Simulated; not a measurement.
**The valence band of HfO2 as photoemission sees it**

Wanted: projected DOS of HfO2, weighted into photoemission and X-ray emission spectra, at several levels of theory.

Main program and level: unnamed code; DFT, PBEsol, plane-wave PAW, default files, scalar-relativistic, in the first sound run; inputs show where later runs differ.

This is a report of a sequence of runs, with most program output left out.

### Step 1. The starting structure

It takes space group P2_1/c (No. 14, monoclinic). The conventional cell has a = 5.118 Å, b = 5.186 Å, c = 5.284 Å, α = 90.00°, β = 99.35°, γ = 90.00°. Nearest to Hf lie 7 O at 2.03 to 2.25 Å. Nearest to O lie 3 Hf at 2.03 to 2.12 Å. Nearest to O lie 4 Hf at 2.14 to 2.25 Å. Farther neighbours and most contacts between anions are not listed.

### Step 2. Self-consistent run, DOS and bands

First the ground state, then the DOS by atom and shell, which the cross sections turn into spectra. The DOS is taken on a denser mesh than the density.

input.yaml

```yaml
crystal:
  lattice:
    - [5.118, 0.0, 0.0]
    - [0.0, 5.1857, 0.0]
    - [-0.8586630598, 0.0, 5.2138671406]
  atoms:
    - { symbol: Hf, position: [0.2755, 0.4603, 0.708] }
    - { symbol: Hf, position: [0.7245, 0.9603, 0.792] }
    - { symbol: Hf, position: [0.7245, 0.5397, 0.292] }
    - { symbol: Hf, position: [0.2755, 0.0397, 0.208] }
    - { symbol: O, position: [0.0742, 0.1684, 0.8467] }
    - { symbol: O, position: [0.9258, 0.6684, 0.6533] }
    - { symbol: O, position: [0.9258, 0.8316, 0.1533] }
    - { symbol: O, position: [0.0742, 0.3316, 0.3467] }
    - { symbol: O, position: [0.4487, 0.7419, 0.9801] }
    - { symbol: O, position: [0.5513, 0.2419, 0.5199] }
    - { symbol: O, position: [0.5513, 0.2581, 0.0199] }
    - { symbol: O, position: [0.4487, 0.7581, 0.4801] }
kpoints:
  mp_grid: { grid: [6, 4, 4] }
  band_path:
    path:
      - [0.0, 0.0, 0.0]
      - [0.0, 0.5, 0.0]
      - [0.0, 0.5, 0.5]
      - [0.0, 0.0, 0.5]
      - [0.0, 0.0, 0.0]
      - [-0.5, 0.0, 0.5]
      - [-0.5, 0.5, 0.5]
      - [0.0, 0.5, 0.0]
      - [-0.5, 0.5, 0.0]
      - [-0.5, 0.0, 0.0]
    npoints: 10
scf:
  occupations: { method: fermi_dirac, width: 0.02 }
  n_extra_bands: 28
hamiltonian:
  xc: pbesol
  pseudopotentials: { kind: paw }
output:
  forces: true
  stress: true
  dos:
    projected: true
    de: 0.05
    e_range: [-30, 12]
    nscf_kmesh: { grid: [8, 8, 8] }
  fatbands: true
```

Command:

```sh
$ dft run input.yaml --threads 4 --pin off --max-ram 8192MiB --backend cpu --events-out ev --progress --plain --runs-dir out
```

The job ended after 66 s (4 threads of Arm Neoverse V2, shared host; peak memory 1.4 GiB; 4.4 min of CPU time).

This step gave:

```yaml
free_energy: -66901.1142 eV
fermi_energy: 15.99 eV
symmetry_operations: 4
pressure: -1.616 GPa
gap_on_the_k_mesh: 4.045 eV
zero_of_energy: valence-band maximum
share_of_occupied_states_in_no_projected_shell: 0.003 of the occupied states in the window
gap_on_the_path: 4.045 eV
least_direct_gap_on_the_path: 4.141 eV
valence_top_on_path: 0 eV
```

The electronic bands at the labelled points (eV, zero at the valence-band maximum; v1 is the highest filled band, c1 the lowest empty one):

| point | v4 | v3 | v2 | v1 | c1 | c2 | c3 | c4 |
| --- | --- | --- | --- | --- | --- | --- | --- | --- |
| Γ | -0.50 | -0.48 | -0.14 | 0.00 | 4.47 | 5.06 | 5.24 | 5.46 |
| halfway | -0.84 | -0.80 | -0.22 | -0.21 | 4.97 | 5.11 | 5.17 | 5.37 |
| Z | -0.79 | -0.79 | -0.41 | -0.41 | 5.04 | 5.04 | 5.54 | 5.54 |
| halfway | -0.77 | -0.77 | -0.51 | -0.51 | 5.01 | 5.01 | 5.26 | 5.26 |
| D | -0.91 | -0.91 | -0.60 | -0.60 | 4.93 | 4.93 | 5.08 | 5.08 |
| halfway | -0.77 | -0.77 | -0.58 | -0.58 | 4.80 | 4.80 | 5.26 | 5.26 |
| B | -0.79 | -0.79 | -0.47 | -0.47 | 4.74 | 4.74 | 5.19 | 5.19 |
| halfway | -0.78 | -0.56 | -0.32 | -0.21 | 4.57 | 4.93 | 5.06 | 5.50 |
| Γ | -0.50 | -0.48 | -0.14 | 0.00 | 4.47 | 5.06 | 5.24 | 5.46 |
| halfway | -0.82 | -0.65 | -0.49 | -0.16 | 4.66 | 4.71 | 5.14 | 5.40 |
| A | -0.94 | -0.94 | -0.50 | -0.50 | 4.37 | 4.37 | 5.51 | 5.51 |
| halfway | -0.82 | -0.82 | -0.62 | -0.62 | 4.40 | 4.40 | 5.38 | 5.38 |
| E | -1.02 | -1.02 | -0.72 | -0.72 | 4.54 | 4.54 | 5.25 | 5.25 |
| halfway | -0.98 | -0.98 | -0.61 | -0.61 | 4.76 | 4.76 | 5.41 | 5.41 |
| Z | -0.79 | -0.79 | -0.41 | -0.41 | 5.04 | 5.04 | 5.54 | 5.54 |
| halfway | -0.80 | -0.80 | -0.62 | -0.62 | 4.84 | 4.84 | 5.38 | 5.38 |
| C2 | -0.86 | -0.86 | -0.57 | -0.57 | 4.77 | 4.77 | 5.24 | 5.24 |
| halfway | -0.88 | -0.62 | -0.60 | -0.34 | 4.36 | 4.73 | 5.23 | 5.43 |
| Y2 | -0.66 | -0.54 | -0.47 | -0.10 | 4.04 | 5.11 | 5.21 | 5.23 |

Of the projections kept (Hf s, Hf d, Hf f, O s, O p, not projected), the largest for each band there; the rest of the weight can lie on other orbitals:

| point | v4 | v3 | v2 | v1 | c1 | c2 | c3 | c4 |
| --- | --- | --- | --- | --- | --- | --- | --- | --- |
| Γ | O p 0.92 | O p 0.95 | O p 0.96 | O p 0.99 | Hf d 0.79 | Hf d 0.95 | Hf d 0.79 | Hf d 0.82 |
| Z | O p 0.89 | O p 0.89 | O p 0.95 | O p 0.95 | Hf d 0.73 | Hf d 0.73 | Hf d 0.86 | Hf d 0.86 |
| D | O p 0.92 | O p 0.92 | O p 0.93 | O p 0.93 | Hf d 0.86 | Hf d 0.86 | Hf d 0.89 | Hf d 0.89 |
| B | O p 0.94 | O p 0.94 | O p 0.95 | O p 0.95 | Hf d 0.80 | Hf d 0.80 | Hf d 0.93 | Hf d 0.93 |
| Γ | O p 0.92 | O p 0.95 | O p 0.96 | O p 0.99 | Hf d 0.79 | Hf d 0.95 | Hf d 0.79 | Hf d 0.82 |
| A | O p 0.92 | O p 0.92 | O p 0.95 | O p 0.95 | Hf d 0.87 | Hf d 0.87 | Hf d 0.79 | Hf d 0.79 |

The DOS has structure finer than the step of the table below, so its rows give means over 1 eV, whole bins alone (the curve runs from -19.5 to 12.4 eV). Peaks (eV: height): total -10.1: 500; Hf 4f -10.1: 498; O 2p -4.3: 9.68, -1.5: 12.6, -1.0: 13.4, -0.8: 13.7; Hf 5d 5.4: 8.34, 5.7: 8.09, 6.2: 7.81, 6.6: 6.57; Hf 6s -17.2: 0.696, 10.0: 0.702, 11.0: 1.02, 11.6: 0.941.

* holds the states left over by the projection beside any projected weight of its own. DOS against E, zero at the valence-band maximum; means over each step; values in states/eV/cell:

| E (eV) | total | Hf 4f | O 2p | Hf 5d | Hf 6s | Hf 6p* | O 2s |
| --- | --- | --- | --- | --- | --- | --- | --- |
| -18 | 0.475 | 6.7e-4 | 0.00202 | 0.00712 | 0.147 | 0.00700 | 0.311 |
| -17 | 5.97 | 0.0189 | 0.0273 | 0.740 | 0.543 | 0.131 | 4.50 |
| -16 | 9.56 | 0.0765 | 0.0220 | 1.07 | 0.193 | 0.311 | 7.87 |
| -15 | 0 | 0 | 0 | 0 | 0 | 0 | 0 |
| -14 | 0 | 0 | 0 | 0 | 0 | 0 | 0 |
| -13 | 0 | 0 | 0 | 0 | 0 | 0 | 0 |
| -12 | 0 | 0 | 0 | 0 | 0 | 0 | 0 |
| -11 | 0 | 0 | 0 | 0 | 0 | 0 | 0 |
| -10 | 56.0 | 55.7 | 0.207 | 0.0336 | 0.0114 | 0.00700 | 0.0626 |
| -9 | 0 | 0 | 0 | 0 | 0 | 0 | 0 |
| -8 | 0 | 0 | 0 | 0 | 0 | 0 | 0 |
| -7 | 0 | 0 | 0 | 0 | 0 | 0 | 0 |
| -6 | 0.0260 | 0 | 0.0174 | 0.00567 | 0.00260 | 1.4e-4 | 1.4e-4 |
| -5 | 5.11 | 0.0171 | 3.50 | 1.20 | 0.295 | 0.0491 | 0.0489 |
| -4 | 10.2 | 0.0328 | 7.29 | 2.42 | 0.218 | 0.155 | 0.0858 |
| -3 | 7.94 | 0.0418 | 6.25 | 1.23 | 0.163 | 0.143 | 0.111 |
| -2 | 10.1 | 0.0529 | 8.48 | 1.19 | 0.142 | 0.169 | 0.107 |
| -1 | 12.5 | 0.0578 | 11.4 | 0.774 | 0.0568 | 0.222 | 0.0534 |
| 0 | 2.06 | 0.00773 | 1.96 | 0.0578 | 0.00317 | 0.0268 | 0.00538 |
| 1 | 0 | 0 | 0 | 0 | 0 | 0 | 0 |
| 2 | 0 | 0 | 0 | 0 | 0 | 0 | 0 |
| 3 | 0 | 0 | 0 | 0 | 0 | 0 | 0 |
| 4 | 0.792 | 0 | 0.0920 | 0.663 | 0.0187 | 0.0147 | 0.00391 |
| 5 | 6.84 | 0.00210 | 0.765 | 5.67 | 0.148 | 0.176 | 0.0816 |
| 6 | 7.84 | 0.00184 | 1.00 | 6.18 | 0.169 | 0.267 | 0.218 |
| 7 | 6.83 | 0.00153 | 0.939 | 4.75 | 0.362 | 0.315 | 0.464 |
| 8 | 6.33 | 0.00153 | 0.874 | 4.11 | 0.363 | 0.352 | 0.634 |
| 9 | 5.87 | 0.00142 | 0.987 | 3.50 | 0.427 | 0.450 | 0.502 |
| 10 | 5.62 | 0.00155 | 1.25 | 3.12 | 0.527 | 0.487 | 0.227 |
| 11 | 4.21 | 0.00111 | 0.881 | 1.73 | 0.752 | 0.777 | 0.0659 |

This run's widths, added to any smearing of the DOS itself: Gaussian 0.2 eV, Lorentzian 0.2 eV plus 0.03 an eV of depth. Table of intensity by binding energy, zero at the valence-band maximum; values in % of the maximum within 13 eV:

| binding energy (eV) | 21.2 eV | 40.8 eV | 100 eV | 1486.7 eV | 5950 eV |
| --- | --- | --- | --- | --- | --- |
| -1 | 2.22 | 2.19 | 0.331 | 0.0692 | 0.0980 |
| 0 | 15.9 | 16.2 | 2.13 | 0.126 | 0.220 |
| 1 | 99.6 | 99.2 | 12.6 | 0.502 | 1.32 |
| 2 | 83.7 | 79.1 | 9.83 | 0.587 | 1.87 |
| 3 | 66.5 | 60.6 | 7.42 | 0.581 | 1.91 |
| 4 | 83.5 | 70.8 | 8.22 | 0.819 | 3.04 |
| 5 | 42.7 | 36.3 | 4.39 | 0.608 | 1.87 |
| 6 | 4.32 | 3.87 | 0.860 | 0.457 | 0.582 |
| 7 | 1.58 | 1.64 | 0.914 | 0.753 | 0.802 |
| 8 | 0.878 | 1.31 | 1.72 | 1.62 | 1.65 |
| 9 | 0.570 | 2.30 | 5.88 | 5.81 | 5.84 |
| 10 | - | 27.8 | 92.3 | 92.3 | 92.3 |
| 11 | - | 2.82 | 8.17 | 8.10 | 8.14 |
| 12 | - | 1.01 | 2.01 | 1.93 | 1.98 |
| 13 | - | 0.807 | 0.985 | 0.860 | 0.947 |
| 14 | - | 1.09 | 0.765 | 0.526 | 0.703 |
| 15 | - | 2.94 | 1.28 | 0.515 | 1.09 |
| 16 | - | 20.5 | 7.43 | 1.85 | 6.12 |
| 17 | - | 11.4 | 4.01 | 1.03 | 3.53 |
| 18 | - | 2.46 | 0.981 | 0.307 | 0.881 |
| 19 | - | 0.797 | 0.347 | 0.146 | 0.308 |

Maxima picked by a test of local sharpness, so broad peaks and shoulders can be missing; peaks within 0.45 eV of a curve's cut are left out. Valence peaks, by row:

| photon energy (eV) | binding energy (eV) | height (% of the maximum within 13 eV) | main shell | its share (%) |
| --- | --- | --- | --- | --- |
| 21.2 | 4.218 | 90.3 | O 2p | 63.9 |
| 21.2 | 2.718 | 71.73 | O 2p | 77.14 |
| 21.2 | 1.468 | 97.46 | O 2p | 85.27 |
| 21.2 | 0.9183 | 100 | O 2p | 90.23 |
| 40.8 | 16.12 | 21.01 | O 2s | 70.85 |
| 40.8 | 10.07 | 30.05 | Hf 4f | 90.37 |
| 40.8 | 4.218 | 75.75 | O 2p | 80.66 |
| 40.8 | 2.668 | 66.2 | O 2p | 88.76 |
| 40.8 | 0.9183 | 100 | O 2p | 95.54 |
| 100 | 16.07 | 7.574 | O 2s | 93.26 |
| 100 | 10.07 | 100 | Hf 4f | 99.57 |
| 100 | 4.218 | 8.715 | O 2p | 90.94 |
| 100 | 0.9183 | 12.75 | O 2p | 97.18 |
| 1487 | 10.07 | 100 | Hf 4f | 99.96 |
| 5950 | 16.07 | 6.258 | O 2s | 74.24 |
| 5950 | 10.07 | 100 | Hf 4f | 99.85 |

Shapes are the site's partial DOS without matrix elements, which overweights lines from ligand s bands. Table of intensity by emission energy less the core level's binding energy, zero at the valence-band maximum; read off at these points; values in % of the unpolarised maximum:

| emission energy less the core level's binding energy (eV) | Hf L-beta5 | O K | O K, E along x | O K, E along y | O K, E along z |
| --- | --- | --- | --- | --- | --- |
| -19.0 | 18.2 | 0.0659 | 0.0673 | 0.0647 | 0.0656 |
| -18.0 | 25.0 | 0.114 | 0.122 | 0.107 | 0.111 |
| -17.0 | 31.3 | 0.255 | 0.271 | 0.239 | 0.256 |
| -16.3 | 33.0 | 0.285 | 0.311 | 0.256 | 0.289 |
| -16.0 | 32.8 | 0.260 | 0.283 | 0.232 | 0.264 |
| -15.0 | 28.6 | 0.134 | 0.138 | 0.130 | 0.136 |
| -14.0 | 23.1 | 0.131 | 0.132 | 0.131 | 0.131 |
| -13.0 | 19.4 | 0.159 | 0.159 | 0.160 | 0.159 |
| -12.0 | 17.9 | 0.217 | 0.217 | 0.220 | 0.216 |
| -11.0 | 18.3 | 0.501 | 0.503 | 0.513 | 0.487 |
| -10.0 | 20.4 | 1.73 | 1.73 | 1.78 | 1.68 |
| -9.0 | 24.7 | 0.581 | 0.575 | 0.591 | 0.577 |
| -8.0 | 32.2 | 0.668 | 0.655 | 0.680 | 0.668 |
| -7.0 | 44.5 | 1.17 | 1.13 | 1.20 | 1.18 |
| -6.0 | 63.0 | 4.13 | 3.71 | 4.29 | 4.39 |
| -5.0 | 84.4 | 33.5 | 30.1 | 36.7 | 33.5 |
| -4.0 | 98.4 | 63.1 | 68.0 | 60.1 | 61.2 |
| -3.5 | 100.0 | 60.1 | 63.3 | 57.5 | 59.6 |
| -3.0 | 98.2 | 60.9 | 60.5 | 61.6 | 60.4 |
| -2.0 | 86.9 | 80.1 | 77.7 | 81.0 | 81.6 |
| -1.0 | 69.5 | 99.1 | 101 | 95.9 | 100 |
| 0.0 | 50.8 | 25.8 | 25.0 | 26.4 | 26.0 |
| 1.0 | 35.6 | 2.06 | 2.03 | 2.07 | 2.08 |

Sums over each group's atoms; left-over states aren't shared out by site. Site centres, by row:

| group | element | shell | occupied states | centre of occupied part (eV) | centre up to the window's top (eV) |
| --- | --- | --- | --- | --- | --- |
| Hf1 | Hf | 6s | 1.773 | -10.29 | 2.842 |
| Hf1 | Hf | 5d | 8.728 | -6.039 | 4.31 |
| Hf1 | Hf | 4f | 55.98 | -10.07 | -10.06 |
| O5 | O | 2s | 6.527 | -15.73 | -12.19 |
| O5 | O | 2p | 19.47 | -2.264 | -0.6205 |
| O9 | O | 2s | 6.621 | -16.11 | -12.69 |
| O9 | O | 2p | 19.65 | -2.663 | -1.039 |

Shapes are the site's partial DOS without matrix elements, which overweights lines from ligand s bands. Emission peaks, by row:

| line | energy (eV) | height (%) |
| --- | --- | --- |
| Hf L-beta5 | -16.27 | 33.04 |
| Hf L-beta5 | -3.518 | 100 |
| O K | -4.068 | 63.19 |
| O K | -1.118 | 100 |
| O K, E along x | -3.968 | 68.04 |
| O K, E along x | -1.118 | 101.8 |
| O K, E along y | -4.168 | 60.79 |
| O K, E along y | -1.118 | 96.62 |
| O K, E along z | -4.018 | 61.23 |
| O K, E along z | -1.168 | 101.6 |

Recipe: projected DOS times atomic cross section and asymmetry factor (unpolarised light, 54.7° from the beam), occupied states only, Fermi edge at 300 K, a Lorentzian width of 0.2 eV growing by 0.03 eV per eV of binding energy, and a resolution of 0.2 eV. Curves are cut 10 eV under the photon energy, above any shell that the free atom's threshold puts out of reach, or at the lower edge of the window: 9.1 eV at 21.2 eV, 19.5 eV at 40.8 eV, 19.5 eV at 100 eV, 19.5 eV at 1486.7 eV and 19.5 eV at 5950 eV. A star in tables and legends marks shells that hold the states left over by the projection (0.3 % of the filled ones), a stand-in for orbitals that the files don't project on. Matrix elements of the solid and inelastic losses aren't modelled, nor non-dipole terms, which matter above 3 keV.

Share of each shell in the spectrum's area (%), by photon energy:

| shell | 21.2 eV | 40.8 eV | 100 eV | 1486.7 eV | 5950 eV |
| --- | --- | --- | --- | --- | --- |
| Hf 5d | 22.3 | 11.5 | 1.1 | 2.0 | 9.3 |
| Hf 4f | 0.0 | 5.4 | 59.5 | 94.5 | 80.7 |
| O 2s | 0.0 | 6.4 | 9.2 | 2.8 | 8.2 |
| O 2p | 77.6 | 76.6 | 30.1 | 0.6 | 0.4 |

At this level the gap is 4.05 eV on the path.

### Step 3. With spin–orbit coupling

This step: DFT, PBEsol, plane-wave PAW, default files, with spin-orbit coupling.

Spin–orbit coupling splits and shifts levels of heavy atoms, so the bands are solved again with spinors.

Changes to input.yaml since step 2:

```diff
@@ -35,6 +35,6 @@
   occupations: { method: fermi_dirac, width: 0.02 }
-  n_extra_bands: 28
+  n_extra_bands: 56
 hamiltonian:
   xc: pbesol
-  pseudopotentials: { kind: paw }
+  pseudopotentials: { kind: paw_fr }
 output:
@@ -47,2 +47,6 @@
     nscf_kmesh: { grid: [8, 8, 8] }
+    method: { smearing: { sigma: 0.08, scheme: gaussian } }
   fatbands: true
+magnetization:
+  noncollinear: true
+  spin_orbit: true
```

Run time: 17 min. Hardware: 4 threads; peak memory 5 GiB.

The run was cut off at the time limit after its SCF cycle had converged; no result of it is taken.

### Step 4. With LDA

This step: DFT, LDA, plane-wave PAW, default files, scalar-relativistic.

The run is repeated with LDA on the same cell, to see how much the levels hang on the functional.

Changes to input.yaml since step 3:

```diff
@@ -35,6 +35,6 @@
   occupations: { method: fermi_dirac, width: 0.02 }
-  n_extra_bands: 56
+  n_extra_bands: 28
 hamiltonian:
-  xc: pbesol
-  pseudopotentials: { kind: paw_fr }
+  xc: lda
+  pseudopotentials: { kind: paw }
 output:
@@ -47,6 +47,2 @@
     nscf_kmesh: { grid: [8, 8, 8] }
-    method: { smearing: { sigma: 0.08, scheme: gaussian } }
   fatbands: true
-magnetization:
-  noncollinear: true
-  spin_orbit: true
```

The job ended after 67 s (4 threads; peak memory 1.4 GiB).

This step gave:

- free energy: -66372.5269 eV
- Fermi energy: 15.71 eV
- pressure: -7.848 GPa
- gap on the k-mesh: 3.963 eV
- gap on the path: 3.963 eV
- least direct gap on the path: 4.059 eV

The electronic bands at the labelled points (eV, zero at the valence-band maximum; v1 is the highest filled band, c1 the lowest empty one):

| point | v4 | v3 | v2 | v1 | c1 | c2 | c3 | c4 |
| --- | --- | --- | --- | --- | --- | --- | --- | --- |
| Γ | -0.51 | -0.49 | -0.14 | 0.00 | 4.38 | 4.97 | 5.15 | 5.37 |
| halfway | -0.84 | -0.80 | -0.23 | -0.21 | 4.87 | 5.03 | 5.08 | 5.28 |
| Z | -0.80 | -0.80 | -0.41 | -0.41 | 4.97 | 4.97 | 5.46 | 5.46 |
| halfway | -0.77 | -0.77 | -0.51 | -0.51 | 4.93 | 4.93 | 5.17 | 5.17 |
| D | -0.91 | -0.91 | -0.60 | -0.60 | 4.84 | 4.84 | 4.98 | 4.98 |
| halfway | -0.78 | -0.78 | -0.58 | -0.58 | 4.71 | 4.71 | 5.18 | 5.18 |
| B | -0.79 | -0.79 | -0.48 | -0.48 | 4.65 | 4.65 | 5.10 | 5.10 |
| halfway | -0.79 | -0.56 | -0.33 | -0.22 | 4.48 | 4.84 | 4.97 | 5.41 |
| Γ | -0.51 | -0.49 | -0.14 | 0.00 | 4.38 | 4.97 | 5.15 | 5.37 |
| halfway | -0.82 | -0.66 | -0.49 | -0.16 | 4.57 | 4.62 | 5.05 | 5.32 |
| A | -0.95 | -0.95 | -0.50 | -0.50 | 4.29 | 4.29 | 5.43 | 5.43 |
| halfway | -0.82 | -0.82 | -0.62 | -0.62 | 4.32 | 4.32 | 5.31 | 5.31 |
| E | -1.02 | -1.02 | -0.73 | -0.73 | 4.45 | 4.45 | 5.16 | 5.16 |
| halfway | -0.99 | -0.99 | -0.61 | -0.61 | 4.67 | 4.67 | 5.32 | 5.32 |
| Z | -0.80 | -0.80 | -0.41 | -0.41 | 4.97 | 4.97 | 5.46 | 5.46 |
| halfway | -0.81 | -0.81 | -0.62 | -0.62 | 4.76 | 4.76 | 5.29 | 5.29 |
| C2 | -0.86 | -0.86 | -0.57 | -0.57 | 4.70 | 4.70 | 5.15 | 5.15 |
| halfway | -0.88 | -0.62 | -0.61 | -0.34 | 4.28 | 4.65 | 5.14 | 5.35 |
| Y2 | -0.66 | -0.55 | -0.48 | -0.10 | 3.96 | 5.02 | 5.12 | 5.15 |

Of the projections kept (Hf s, Hf d, Hf f, O s, O p, not projected), the largest for each band there; the rest of the weight can lie on other orbitals:

| point | v4 | v3 | v2 | v1 | c1 | c2 | c3 | c4 |
| --- | --- | --- | --- | --- | --- | --- | --- | --- |
| Γ | O p 0.92 | O p 0.95 | O p 0.96 | O p 0.99 | Hf d 0.79 | Hf d 0.95 | Hf d 0.79 | Hf d 0.82 |
| Z | O p 0.88 | O p 0.88 | O p 0.95 | O p 0.95 | Hf d 0.73 | Hf d 0.73 | Hf d 0.86 | Hf d 0.86 |
| D | O p 0.92 | O p 0.92 | O p 0.93 | O p 0.93 | Hf d 0.86 | Hf d 0.86 | Hf d 0.89 | Hf d 0.89 |
| B | O p 0.94 | O p 0.94 | O p 0.95 | O p 0.95 | Hf d 0.80 | Hf d 0.80 | Hf d 0.93 | Hf d 0.93 |
| Γ | O p 0.92 | O p 0.95 | O p 0.96 | O p 0.99 | Hf d 0.79 | Hf d 0.95 | Hf d 0.79 | Hf d 0.82 |
| A | O p 0.92 | O p 0.92 | O p 0.95 | O p 0.95 | Hf d 0.87 | Hf d 0.87 | Hf d 0.79 | Hf d 0.79 |

The DOS has structure finer than the step of the table below, so its rows give means over 2 eV, whole bins alone (the curve runs from -19.3 to 12.3 eV). Peaks (eV: height): total -10.2: 344; Hf 4f -10.2: 342; O 2p -4.3: 9.81, -1.5: 12.0, -1.0: 13.3, -0.8: 13.6; Hf 5d 5.1: 7.66, 5.3: 8.32, 5.6: 7.69, 6.1: 7.44; Hf 6s -17.0: 0.697, 9.9: 0.676, 10.9: 1.01, 11.6: 0.954.

* holds the states left over by the projection beside any projected weight of its own. Table of DOS by E, zero at the valence-band maximum; means over each step; values in states/eV/cell:

| E (eV) | total | Hf 4f | O 2p | Hf 5d | Hf 6s | Hf 6p* | O 2s |
| --- | --- | --- | --- | --- | --- | --- | --- |
| -18 | 0.644 | 0.00115 | 0.00371 | 0.0237 | 0.168 | 0.0128 | 0.434 |
| -16 | 7.36 | 0.0512 | 0.0233 | 0.902 | 0.282 | 0.208 | 5.87 |
| -14 | 0 | 0 | 0 | 0 | 0 | 0 | 0 |
| -12 | 0 | 0 | 0 | 0 | 0 | 0 | 0 |
| -10 | 28.0 | 27.8 | 0.102 | 0.0176 | 0.00590 | 0.00360 | 0.0342 |
| -8 | 0 | 0 | 0 | 0 | 0 | 0 | 0 |
| -6 | 0.729 | 0.00240 | 0.489 | 0.169 | 0.0563 | 0.00560 | 0.00599 |
| -4 | 8.83 | 0.0319 | 6.36 | 1.97 | 0.245 | 0.131 | 0.0919 |
| -2 | 10.3 | 0.0518 | 8.66 | 1.14 | 0.127 | 0.177 | 0.100 |
| 0 | 4.18 | 0.0175 | 3.89 | 0.179 | 0.0118 | 0.0677 | 0.0132 |
| 2 | 0 | 0 | 0 | 0 | 0 | 0 | 0 |
| 4 | 2.09 | 7.3e-4 | 0.246 | 1.73 | 0.0505 | 0.0459 | 0.0200 |
| 6 | 7.79 | 0.00185 | 0.980 | 6.08 | 0.197 | 0.271 | 0.265 |
| 8 | 5.95 | 0.00144 | 0.869 | 3.75 | 0.393 | 0.365 | 0.568 |
| 10 | 5.78 | 0.00157 | 1.24 | 3.13 | 0.588 | 0.560 | 0.254 |

Side by side:

| quantity | this run | base run | difference |
| --- | --- | --- | --- |
| gap on the path (eV) | 3.9626 | 4.0451 | -0.0825 |
| least direct gap on the path (eV) | 4.0589 | 4.141 | -0.0821 |
| gap on the k-mesh (eV) | 3.9626 | 4.0451 | -0.0824 |

One result that differs is the gap on the path, 3.96 eV against 4.05 eV.

At this level the gap is 3.96 eV on the path.

[end of part 1 of 2]

[Logs are printed without paths, hosts, clocks, repeated set-up lines and the standing remarks that a program may print on its own settings, such as how far it seeks lower states.]

[Hosts, paths, dates, database ids (printed as entryN), source tags and the programs' standing remarks are cut or masked in the printed files.]

[Maps of the electrostatic potential energy from the program leave out the sawtooth potential of an applied field or a dipole correction, so their vacuum need not be flat; work functions include it.]

[Peak lists hold at most the 14 tallest peaks of each spectrum; further lines can be left out.]
